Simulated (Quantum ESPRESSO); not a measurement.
# AgBr (Fm-3m): a volume series of phonon spectra, part 3 of 8

Which modes of AgBr drive its thermal expansion?

What experiment has found for this phase:
- volume expansion coefficient 102.3 1e-6/K near room temperature (given in “Descriptors for thermal expansion in solids”, 2017, arXiv:1701.03966)

Quantum ESPRESSO 7.5; DFT LDA, scalar-relativistic, plane waves, PseudoDojo norm-conserving pseudopotentials.

So far. Step 2 (A first coarse run): The start is under -4.2 GPa at this level and looks like an insulator or semiconductor on this mesh. Step 3 (Relaxation): After the last step pw.x solved the final cell once more on a basis chosen for it, which moves the energy without moving the atoms.

The database entry behind the starting cell differs from later determinations by our own check (about 0.6 % short of the room-temperature cell), so it need not match the best structure at ambient conditions.

### Step 4. Self-consistent run

A tight ground state at this cell gives the energy of this member; its pressure is the stress at this cutoff, which can carry an offset from the finite basis.

The input, scf.in:

```
 &control
    calculation='scf',
    prefix='x',
    outdir='./tmp',
    pseudo_dir='./pseudo',
    tprnfor=.true.,
    tstress=.true.,
 /
 &system
    ibrav=0,
    nat=2,
    ntyp=2,
    ecutwfc=86.0,
    occupations='fixed',
    nbnd=15,
 /
 &electrons
    conv_thr=1.0d-12,
    mixing_beta=0.7,
    electron_maxstep=100,
 /
ATOMIC_SPECIES
 Ag    107.8682  Ag.upf
 Br     79.9040  Br.upf
CELL_PARAMETERS angstrom
     0.000000000    2.791655800    2.791655800
     2.791655800    0.000000000    2.791655800
     2.791655800    2.791655800    0.000000000
ATOMIC_POSITIONS crystal
 Ag     0.000000000   0.000000000   0.000000000
 Br     0.500000000   0.500000000   0.500000000
K_POINTS automatic
 10 10 10 0 0 0
```

On the command line:

```
OMP_NUM_THREADS=1 mpirun -n 4 pw.x -nk 4 -in scf.in > scf.out
```

What it wrote:

```text
[banner, memory and clock lines left out]
Program PWSCF v.7.5

     Message from routine setup:
     using ibrav=0 with symmetry is DISCOURAGED, use correct ibrav instead

     G-vector sticks info

     bravais-lattice index     =            0
     lattice parameter (alat)  =       7.4606  a.u.
     unit-cell volume          =     293.6380 (a.u.)^3
     number of atoms/cell      =            2
     number of atomic types    =            2
     number of electrons       =        26.00
     number of Kohn-Sham states=           15
     kinetic-energy cutoff     =      86.0000  Ry
     charge density cutoff     =     344.0000  Ry
     scf convergence threshold =      1.0E-12
     mixing beta               =       0.7000
     number of iterations used =            8  plain     mixing
     Exchange-correlation= SLA  PW   NOGX NOGC
                           (   1   4   0   0   0   0   0)

     celldm(1)=   7.460634  celldm(2)=   0.000000  celldm(3)=   0.000000
     celldm(4)=   0.000000  celldm(5)=   0.000000  celldm(6)=   0.000000

     crystal axes: (cart. coord. in units of alat)
               a(1) = (   0.000000   0.707107   0.707107 )
               a(2) = (   0.707107   0.000000   0.707107 )
               a(3) = (   0.707107   0.707107   0.000000 )

     reciprocal axes: (cart. coord. in units 2 pi/alat)
               b(1) = ( -0.707107  0.707107  0.707107 )
               b(2) = (  0.707107 -0.707107  0.707107 )
               b(3) = (  0.707107  0.707107 -0.707107 )

     PseudoPot. # 1 for Ag read from file:
     ./pseudo/Ag.upf
     Pseudo is Norm-conserving + core correction, Zval = 19.0
     Using radial grid of 1484 points,  6 beta functions with:
                l(1) =   0
                l(2) =   0
                l(3) =   1
                l(4) =   1
                l(5) =   2
                l(6) =   2

     PseudoPot. # 2 for Br read from file:
     ./pseudo/Br.upf
     Pseudo is Norm-conserving + core correction, Zval =  7.0
     Using radial grid of 1084 points,  6 beta functions with:
                l(1) =   0
                l(2) =   0
                l(3) =   1
                l(4) =   1
                l(5) =   2
                l(6) =   2

     atomic species   valence    mass     pseudopotential
     Ag               19.00   107.86820     Ag( 1.00)
     Br                7.00    79.90400     Br( 1.00)

     48 Sym. Ops., with inversion, found

   Cartesian axes

     site n.     atom                  positions (alat units)
         1        Ag     tau(   1) = (   0.0000000   0.0000000   0.0000000  )
         2        Br     tau(   2) = (   0.7071068   0.7071068   0.7071068  )

     number of k points=    47
                       cart. coord. in units 2pi/alat
        k(    1) = (   0.0000000   0.0000000   0.0000000), wk =   0.0020000
        k(    2) = (   0.0707107   0.0707107  -0.0707107), wk =   0.0160000
        k(    3) = (   0.1414214   0.1414214  -0.1414214), wk =   0.0160000
        k(    4) = (   0.2121320   0.2121320  -0.2121320), wk =   0.0160000
        k(    5) = (   0.2828427   0.2828427  -0.2828427), wk =   0.0160000
        k(    6) = (  -0.3535534  -0.3535534   0.3535534), wk =   0.0080000
        k(    7) = (   0.1414214  -0.0000000   0.0000000), wk =   0.0120000
        k(    8) = (   0.2121320   0.0707107  -0.0707107), wk =   0.0480000
        k(    9) = (   0.2828427   0.1414214  -0.1414214), wk =   0.0480000
        k(   10) = (   0.3535534   0.2121320  -0.2121320), wk =   0.0480000
        k(   11) = (  -0.2828427  -0.4242641   0.4242641), wk =   0.0480000
        k(   12) = (  -0.2121320  -0.3535534   0.3535534), wk =   0.0480000
        k(   13) = (  -0.1414214  -0.2828427   0.2828427), wk =   0.0480000
        k(   14) = (  -0.0707107  -0.2121320   0.2121320), wk =   0.0480000
        k(   15) = (   0.0000000  -0.1414214   0.1414214), wk =   0.0240000
        k(   16) = (   0.2828427  -0.0000000   0.0000000), wk =   0.0120000
[...]
k(   40) = (   0.0000000  -0.2828427   0.4242641), wk =   0.0480000
        k(   41) = (  -0.1414214  -0.5656854   0.7071068), wk =   0.0480000
        k(   42) = (  -0.0707107  -0.4949747   0.6363961), wk =   0.0960000
        k(   43) = (   0.0000000  -0.4242641   0.5656854), wk =   0.0480000
        k(   44) = (  -0.7071068   0.1414214   0.0000000), wk =   0.0240000
        k(   45) = (  -0.1414214  -0.4242641   0.7071068), wk =   0.0480000
        k(   46) = (  -0.0707107  -0.3535534   0.6363961), wk =   0.0480000
        k(   47) = (  -0.7071068   0.2828427   0.0000000), wk =   0.0240000

     Dense  grid:    31415 G-vectors     FFT dimensions: (  45,  45,  45)

     Initial potential from superposition of free atoms

     starting charge      25.9997, renormalised to      26.0000
     Starting wfcs are   14 randomized atomic wfcs +    1 random wfcs

     per-process dynamical memory:    32.6 Mb

     Self-consistent Calculation

     iteration #  1     ecut=    86.00 Ry     beta= 0.70
     Davidson diagonalization with overlap
     ethr =  1.00E-02,  avg # of iterations =  3.8

     Threshold (ethr) on eigenvalues was too large:
     Diagonalizing with lowered threshold

     Davidson diagonalization with overlap
     ethr =  9.04E-05,  avg # of iterations =  3.9

     total energy              =    -341.56255942 Ry
     estimated scf accuracy    <       0.02423429 Ry

     iteration #  2     ecut=    86.00 Ry     beta= 0.70
     Davidson diagonalization with overlap
     ethr =  9.32E-05,  avg # of iterations =  2.1

     total energy              =    -341.56940708 Ry
     estimated scf accuracy    <       0.02188687 Ry

     iteration #  3     ecut=    86.00 Ry     beta= 0.70
     Davidson diagonalization with overlap
     ethr =  8.42E-05,  avg # of iterations =  2.0

     total energy              =    -341.57389453 Ry
     estimated scf accuracy    <       0.00009714 Ry

     iteration #  4     ecut=    86.00 Ry     beta= 0.70
     Davidson diagonalization with overlap
     ethr =  3.74E-07,  avg # of iterations =  2.7

     total energy              =    -341.57392221 Ry
     estimated scf accuracy    <       0.00001469 Ry

     iteration #  5     ecut=    86.00 Ry     beta= 0.70
     Davidson diagonalization with overlap
     ethr =  5.65E-08,  avg # of iterations =  2.0

     total energy              =    -341.57392349 Ry
     estimated scf accuracy    <       0.00000090 Ry

     iteration #  6     ecut=    86.00 Ry     beta= 0.70
     Davidson diagonalization with overlap
     ethr =  3.45E-09,  avg # of iterations =  2.0

     total energy              =    -341.57392377 Ry
[...]
6.1440   6.1440   7.1487   7.1487   7.1487   9.7720  19.2362

          k = 0.0707 0.0707-0.0707 (  3903 PWs)   bands (ev):

   -80.9281 -44.5221 -44.5218 -44.5218  -6.2750   5.8218   5.8218   5.8981
     6.1766   6.1766   6.8163   7.5260   7.5260  10.4378  18.1072

          k = 0.1414 0.1414-0.1414 (  3921 PWs)   bands (ev):

   -80.9281 -44.5228 -44.5219 -44.5219  -6.1389   5.0570   5.3349   5.3349
     6.2701   6.2701   6.6850   8.1661   8.1661  11.6173  16.8333

          k = 0.2121 0.2121-0.2121 (  3924 PWs)   bands (ev):

   -80.9280 -44.5236 -44.5221 -44.5221  -5.9598   4.1575   4.9380   4.9380
     6.3898   6.3898   6.7615   8.7742   8.7742  12.5030  16.1103

          k = 0.2828 0.2828-0.2828 (  3918 PWs)   bands (ev):

   -80.9280 -44.5243 -44.5222 -44.5222  -5.8045   3.5290   4.6863   4.6863
     6.4904   6.4904   6.8690   9.2223   9.2223  12.7026  16.1356

          k =-0.3536-0.3536 0.3536 (  3906 PWs)   bands (ev):

   -80.9280 -44.5246 -44.5222 -44.5222  -5.7424   3.3044   4.6004   4.6004
     6.5297   6.5297   6.9182   9.3917   9.3917  12.6513  16.2830

          k = 0.1414-0.0000 0.0000 (  3927 PWs)   bands (ev):

   -80.9281 -44.5220 -44.5219 -44.5219  -6.2594   5.4309   6.0407   6.0407
     6.1067   6.1628   7.2290   7.2290   7.3311  10.7079  18.2614

          k = 0.2121 0.0707-0.0707 (  3926 PWs)   bands (ev):

   -80.9281 -44.5226 -44.5220 -44.5220  -6.1551   4.8943   5.6643   5.6780
     6.1634   6.2728   6.8551   7.5608   7.9958  11.7167  17.0461

          k = 0.2828 0.1414-0.1414 (  3948 PWs)   bands (ev):

   -80.9280 -44.5233 -44.5222 -44.5221  -5.9942   4.3078   5.0828   5.2192
     6.2687   6.4046   6.7896   8.1112   8.6209  12.6911  15.7549

          k = 0.3536 0.2121-0.2121 (  3944 PWs)   bands (ev):

   -80.9280 -44.5241 -44.5222 -44.5222  -5.8336   3.7497   4.7246   4.8664
     6.3931   6.5056   6.8481   8.6681   8.9890  13.1432  14.9986

          k =-0.2828-0.4243 0.4243 (  3958 PWs)   bands (ev):

   -80.9280 -44.5245 -44.5224 -44.5223  -5.7406   3.4373   4.6083   4.6652
     6.4911   6.5392   6.8977   9.0077   9.1236  13.1527  14.8126

          k =-0.2121-0.3536 0.3536 (  3946 PWs)   bands (ev):

   -80.9280 -44.5244 -44.5224 -44.5222  -5.7597   3.4937   4.6285   4.7000
     6.4946   6.5152   6.8887   8.7239   9.3466  13.1690  15.0269

          k =-0.1414-0.2828 0.2828 (  3932 PWs)   bands (ev):

   -80.9280 -44.5238 -44.5223 -44.5221  -5.8814   3.9075   4.7534   4.9878
     6.3943   6.4580   6.8349   8.2553   9.2290  13.0745  15.4948

          k =-0.0707-0.2121 0.2121 (  3940 PWs)   bands (ev):

   -80.9281 -44.5231 -44.5222 -44.5219  -6.0496   4.5614   5.0241   5.4359
     6.2808   6.3599   6.8124   7.7079   8.7915  12.3585  16.3763

          k = 0.0000-0.1414 0.1414 (  3931 PWs)   bands (ev):

   -80.9281 -44.5224 -44.5220 -44.5218  -6.1973   5.2863   5.4066   5.8388
     6.1986   6.2566   6.9190   7.2841   8.1646  11.2554  17.5259

          k = 0.2828-0.0000 0.0000 (  3951 PWs)   bands (ev):

   -80.9281 -44.5227 -44.5222 -44.5222  -6.0931   4.5357   5.8930   5.8930
     6.0168   6.2123   7.2876   7.2876   7.4529  12.3552  16.2875

          k = 0.3536 0.0707-0.0707 (  3957 PWs)   bands (ev):

[...]
k = 0.4243 0.1414-0.1414 (  3970 PWs)   bands (ev):

[...]
k =-0.2121-0.4950 0.4950 (  3961 PWs)   bands (ev):

[...]
k =-0.1414-0.4243 0.4243 (  3959 PWs)   bands (ev):

[...]
k =-0.0707-0.3536 0.3536 (  3947 PWs)   bands (ev):

[...]
k = 0.0000-0.2828 0.2828 (  3937 PWs)   bands (ev):

[...]
k = 0.4243 0.0000-0.0000 (  3960 PWs)   bands (ev):

[...]
k = 0.4950 0.0707-0.0707 (  3965 PWs)   bands (ev):

[...]
k =-0.1414-0.5657 0.5657 (  3965 PWs)   bands (ev):

[...]
k =-0.0707-0.4950 0.4950 (  3956 PWs)   bands (ev):

[...]
k =-0.0000-0.4243 0.4243 (  3963 PWs)   bands (ev):

[...]
k = 0.5657-0.0000 0.0000 (  3988 PWs)   bands (ev):

[...]
k =-0.0707-0.6364 0.6364 (  3970 PWs)   bands (ev):

[...]
k = 0.0000-0.5657 0.5657 (  3949 PWs)   bands (ev):

[...]
k =-0.7071 0.0000 0.0000 (  3984 PWs)   bands (ev):

[...]
k = 0.2828 0.1414 0.0000 (  3949 PWs)   bands (ev):

[...]
k = 0.3536 0.2121-0.0707 (  3952 PWs)   bands (ev):

[...]
k =-0.2828-0.4243 0.5657 (  3948 PWs)   bands (ev):

[...]
k =-0.2121-0.3536 0.4950 (  3958 PWs)   bands (ev):

[...]
k = 0.4243 0.1414-0.0000 (  3958 PWs)   bands (ev):

[...]
k =-0.2121-0.4950 0.6364 (  3964 PWs)   bands (ev):

[...]
k =-0.1414-0.4243 0.5657 (  3961 PWs)   bands (ev):

[...]
k =-0.0707-0.3536 0.4950 (  3962 PWs)   bands (ev):

[...]
k = 0.0000-0.2828 0.4243 (  3954 PWs)   bands (ev):

   -80.9280 -44.5238 -44.5230 -44.5223  -5.7852   3.9127   4.7385   5.0914
     6.4095   6.5229   7.0460   7.1832   8.9479  13.8296  14.6438

          k =-0.1414-0.5657 0.7071 (  3980 PWs)   bands (ev):

   -80.9280 -44.5241 -44.5229 -44.5228  -5.7445   4.2184   5.2420   5.4088
     6.2982   6.5517   6.8840   6.9033   7.5675  11.5622  16.3302

          k =-0.0707-0.4950 0.6364 (  3955 PWs)   bands (ev):

   -80.9280 -44.5240 -44.5232 -44.5228  -5.6958   4.4137   4.8157   5.1272
     6.3869   6.6167   6.7743   7.0632   7.5992  12.0539  16.2307

          k = 0.0000-0.4243 0.5657 (  3958 PWs)   bands (ev):

   -80.9280 -44.5237 -44.5236 -44.5227  -5.6828   4.2985   4.6844   4.8684
     6.4477   6.5785   6.8974   7.0376   8.0706  12.8445  15.7959

          k =-0.7071 0.1414 0.0000 (  3962 PWs)   bands (ev):

   -80.9280 -44.5242 -44.5230 -44.5229  -5.7032   4.4639   5.2488   5.3971
     6.4245   6.6596   6.6694   6.6989   7.1773  11.1989  16.2572

          k =-0.1414-0.4243 0.7071 (  3967 PWs)   bands (ev):

   -80.9280 -44.5239 -44.5233 -44.5227  -5.7026   4.1958   4.7686   4.9865
     6.5032   6.5576   6.9321   6.9849   8.0199  12.9802  15.7540

          k =-0.0707-0.3536 0.6364 (  3954 PWs)   bands (ev):

   -80.9280 -44.5238 -44.5235 -44.5228  -5.6796   4.3435   4.7588   4.8115
     6.5298   6.5843   6.8013   7.0973   7.7899  13.2194  15.6774

          k =-0.7071 0.2828 0.0000 (  3956 PWs)   bands (ev):

   -80.9280 -44.5239 -44.5234 -44.5229  -5.6773   4.6362   4.6418   4.9580
     6.6597   6.6964   6.6976   6.7573   7.4945  12.7110  16.5991

     highest occupied, lowest unoccupied level (ev):     9.3917    9.7720

!    total energy              =    -341.57392380 Ry
     estimated scf accuracy    <          3.7E-13 Ry

     The total energy is the sum of the following terms:
     one-electron contribution =    -180.04558138 Ry
     hartree contribution      =     100.57646875 Ry
     xc contribution           =     -56.46773079 Ry
     ewald contribution        =    -205.63708037 Ry

     convergence has been achieved in  10 iterations

     Forces acting on atoms (cartesian axes, Ry/au):

     atom    1 type  1   force =     0.00000000    0.00000000   -0.00000000
     atom    2 type  2   force =     0.00000000   -0.00000000    0.00000000

     Total force =     0.000000     Total SCF correction =     0.000000

     Computing stress (Cartesian axis) and pressure

          total   stress  (Ry/bohr**3)                   (kbar)     P=       -0.12
  -0.00000081  -0.00000000  -0.00000000           -0.12       -0.00       -0.00
  -0.00000000  -0.00000081  -0.00000000           -0.00       -0.12       -0.00
  -0.00000000  -0.00000000  -0.00000081           -0.00       -0.00       -0.12

     XML data file, charge density, pseudopotentials, collected wavefunctions
```

Wall time 15 s (4 MPI ranks of Arm Neoverse V1, shared host).

On a basis chosen for the relaxed cell the pressure is -0.012 GPa, small enough for phonons.

(Part 3 of 8 ends here.)

[Logs are printed without paths, hosts, clocks, repeated set-up lines and the standing remarks that a program may print on its own settings, such as how far it seeks lower states.]

[Hosts, paths, dates, database ids (printed as entryN), source tags and the programs' standing remarks are cut or masked in the printed files.]

[A step with changed settings may run another functional than the one named; its input shows which.]

[Of the runs on displaced cells, only some may be shown.]
